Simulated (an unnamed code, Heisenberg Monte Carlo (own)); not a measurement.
## From J_ij to an ordering temperature, by hand: EuZn2P2

Given the computed couplings of EuZn2P2, work out by hand what they imply, and check the program's own numbers.

Main program and level: unnamed code; PBEsol with U = 4.8 eV on Eu f; plane-wave spin-polarised DFT, collinear, default PAW files, exchange couplings from one run's states.

In doubt: couplings from runs with rigid moments are approximate, which bears on exchange couplings and what follows from them.

## Step 1: The structure

Symmetry: P-3m1, No. 164, trigonal system. The conventional cell has a = 4.064 Å, b = 4.064 Å, c = 6.911 Å, α = 90.00°, β = 90.00°, γ = 120.00°. Nearest to Eu lie 6 P at 3.00 Å. Nearest to Zn lie 4 P at 2.44 to 2.51 Å. P has 4 Zn at 2.44 to 2.51 Å and 3 Eu at 3.00 Å nearest. Farther neighbours are not listed.

## Step 2: The couplings

The input, input.yaml:

```yaml
crystal:
  lattice:
    - [4.0641881185, 0.0, 0.0]
    - [-2.0320940593, 3.5196901564, 0.0]
    - [0.0, 0.0, 6.91072704]
  atoms:
    - { symbol: Eu, position: [0.0, 0.0, 0.0], spin: 6.8 }
    - { symbol: Zn, position: [0.66666667, 0.33333333, 0.36594143] }
    - { symbol: Zn, position: [0.33333333, 0.66666667, 0.63405857] }
    - { symbol: P, position: [0.66666667, 0.33333333, 0.72976618] }
    - { symbol: P, position: [0.33333333, 0.66666667, 0.27023382] }
magnetization:
  spin_polarized: true
kpoints:
  mp_grid: { grid: [10, 10, 6] }
  band_path:
    path:
      - [0.0, 0.0, 0.0]
      - [0.5, 0.0, 0.0]
      - [0.3333333333, 0.3333333333, 0.0]
      - [0.0, 0.0, 0.0]
      - [0.0, 0.0, 0.5]
      - [0.5, 0.0, 0.5]
      - [0.3333333333, 0.3333333333, 0.5]
    npoints: 11
hamiltonian:
  xc: pbesol
  hubbard:
    sites: [{ species: Eu, l: f, u_eff: 4.8 }]
    projectors: ortho-atomic
scf:
  occupations: { method: fermi_dirac, width: 0.05 }
  lower_state_search: "off"
output:
  write_bands: true
  eigenstates:
    nscf_kmesh: { grid: [10, 10, 6] }
    top_band: c78
    exchange_couplings: { magnetic: [{ species: Eu }] }
checkpoint:
  read: ground.run
```

Run with:

```console
dft run input.yaml --threads 4 --pin off --max-ram 8192MiB --backend cpu --events-out ev --progress --plain --runs-dir out
```

Numbers of over 12 decimals in the logs are rounded to 6 here.

Log:

```text
[...]
k-point 0 ↑: bands = [... 22 lower, 8.6052, 8.7031, 8.7031, 8.8009, 9.9634, 10.0723, 10.0723, 10.7684, ... 5 higher]
  k-point 1 ↑: bands = [... 22 lower, 8.5964, 8.7047, 8.7047, 8.8009, 9.4196, 9.8989, 9.8989, 10.5236, ... 5 higher]
  k-point 2 ↑: bands = [... 22 lower, 8.5779, 8.7077, 8.7077, 8.8009, 8.9068, 9.5667, 9.5667, 10.3924, ... 5 higher]
  k-point 71 ↓: bands = [... 22 lower, 11.8926, 12.0710, 14.0273, 14.1945, 14.5242, 14.7882, 15.9008, 16.4309, ... 5 higher]
Occupation matrices written to <dir>
[key lines of the parts left out:]
SCF converged after 3 iterations
Magnetization: 7.0000 μB (29.0000 up, 22.0000 down)
Free energy (F): -16709.721186 eV
Fermi energy:    10.042827 eV
```

Wall time 6.9 min (4 threads of Arm Neoverse V1, shared host); peak memory 3.6 GiB; 27 min of CPU time.

This run about the ferromagnetic state, at constrained moments, gave the couplings below. The convention is E = −Σ J_ij e_i·e_j over ordered pairs of unit vectors, so every pair counts twice and J > 0 favours parallel moments. The Eu atoms that carry the moments see the same couplings, so one of them stands for all; s is +1 for neighbours whose moment is parallel in this state and −1 for opposed ones.

| distance (Å) | neighbours z | s | J (meV) |
| --- | --- | --- | --- |
| 4.06 | 6 | +1 | 1.06 |
| 6.91 | 2 | +1 | 0.0594 |
| 7.04 | 6 | +1 | 0.00013 |
| 8.02 | 12 | +1 | 0.0169 |
| 8.13 | 6 | +1 | 0.0544 |
| 9.86 | 6 | +1 | 0.00609 |
| 9.86 | 6 | +1 | -0.0559 |

Shells beyond 9.86 Å are left out: from this cut on the running sum stays, over the next shells, within 2.5 % of the sum out to 10.7 Å, so closeness to the program's value is partly built in; the exercise shows the formula.

## Step 3: The molecular field

In mean field each spin sees h = 2 J₀ m along its own direction, with J₀ = Σ z s J (the 2 comes from counting each pair twice). For classical unit spins m = coth x − 1/x with x = h/k_BT, which is x/3 for small x, so order sets in at k_BT = 2 J₀/3.

| distance (Å) | z × s × J | term (meV) | running J₀ (meV) | 2 J₀/3k_B (K) |
| --- | --- | --- | --- | --- |
| 4.06 | 6 × (+1) × (1.06) | 6.36 | 6.36 | 49.2 |
| 6.91 | 2 × (+1) × (0.0594) | 0.119 | 6.48 | 50.1 |
| 7.04 | 6 × (+1) × (0.00013) | 7.8e-4 | 6.48 | 50.1 |
| 8.02 | 12 × (+1) × (0.0169) | 0.203 | 6.68 | 51.7 |
| 8.13 | 6 × (+1) × (0.0544) | 0.326 | 7.01 | 54.2 |
| 9.86 | 6 × (+1) × (0.00609) | 0.0365 | 7.05 | 54.5 |
| 9.86 | 6 × (+1) × (-0.0559) | -0.335 | 6.71 | 51.9 |

With k_B = 0.08617 meV/K: T = 2 × 6.710 / (3 × 0.08617) = 51.9 K. The program, summing all shells, gives 53.7 K.

## Step 4: Spin waves

A small precession e_i ∝ exp(iq·R_i) about the ferromagnet obeys ħω(q) = (2g/μ)[J(0) − J(q)], without damping, with g = 2, μ = 6.997 the moment in Bohr magnetons that a rotation carries, and J(q) = Σ J cos(q·R). At the point K, q = (0.333, 0.333, 0.000) in fractions of the reciprocal vectors:

| distance (Å) | z | Σ cos(q·R) | (z − Σ cos) × J (meV) |
| --- | --- | --- | --- |
| 4.06 | 6 | -3.00 | 9.54 |
| 6.91 | 2 | 2.00 | 0 |
| 7.04 | 6 | 6.00 | 1.0e-10 |
| 8.02 | 12 | -6.00 | 0.304 |
| 8.13 | 6 | -3.00 | 0.490 |
| 9.86 | 6 | 6.00 | 4.8e-9 |
| 9.86 | 6 | 6.00 | -4.4e-8 |

The sum is 10.3 meV, so ħω = 4 × 10.33 / 6.997 = 5.91 meV. The program's branch has 6.04 meV there.

## Step 5: Energies of other orders

The energy of a collinear order is −Σ z s J a spin, with the signs s of that order. Summed by program over every pair out to 10.7 Å, against the free energies of self-consistent runs at a smearing of 0.05 eV (meV a magnetic atom, above «ferro +»; q in fractions of the reciprocal vectors of the smallest cell):

| typed order | from the couplings | self-consistent | largest moment (μB) |
| --- | --- | --- | --- |
| antiferro q=(0,1/2,0) +− | 8.32 | 7.78 | 6.84 |

## Step 6: What came out

```json
{
  "J₀ from the table": "6.71 meV",
  "mean-field temperature by hand": "51.9 K",
  "mean-field temperature of the program": "53.7 K",
  "magnon at K, by hand and by the program": "5.91 and 6.04 meV"
}
```

**Reading.** The table gives J₀ = 6.71 meV and a mean-field temperature of 51.9 K, 3.3 % from the program's value. Summed by distance, the neighbours at 4.06 Å support the order most, with 6.36 meV. The couplings miss the energies of the other orders by up to 7 %; leaving out the last 1 Å of pairs moves the sums by up to 0.398 meV. Fluctuations lower the estimate: 31.2 K by Tyablikov, 32.7 K by Monte Carlo (own code), smoothed heat-capacity peak and 23.4 K by its susceptibility peak, against 53.7 K in mean field. The measured 23 K (Neel temperature; “Dipolar Magnetic Interactions and A-type Antiferromagnetic Order in the Zintl Phase Insulator EuZn2P2” (2022, arxiv:2203.12739)) is not set against the computed temperatures: the state computed is of another kind than the measured one, or its couplings lead away from it.

What this leaves open: Couplings at another state differ pair by pair by 16 % of their summed size (both at rigid moments); this tests the other formula, not the couplings tabled. In sibling runs with other settings (the kind of rotation; 1 of 1 at rigid moments) this order has 46.4 K in mean field. This exercise is set only for crystals whose listed pairs give the program's mean-field value within 4 %, so that agreement is no test of the method. Temperatures are for classical spins of fixed length. Couplings of f moments are uncertain: rigid ones can be several times the constrained ones, and both can miss. The cell is a computed entry of a database, at its computed volume; whether it is the phase that this substance takes at low temperature was not checked, so the results belong to this structure alone. Left out of this account: 1 finished coupling run of this series (step bands), which gave couplings out of scale with the energies of the orders (constrained moments, up to 169 K in mean field); the ranges given do not cover them. The program's own search for lower states was off in the run that this rests on. The 4f shell is half filled, so it carries no orbital moment to first order.

[Logs and program files are shortened in this print: banners, set-up blocks, solver, clock and traceback lines can be left out without a mark of their own.]

[Logs are printed without paths, hosts, clocks, repeated set-up lines and the standing remarks that a program may print on its own settings, such as how far it seeks lower states.]

[Hosts, paths, dates, database ids (printed as entryN), source tags and the programs' standing remarks are cut or masked in the printed files.]

[Where a cell is said to come from a database of computed structures, the database is the Materials Project.]
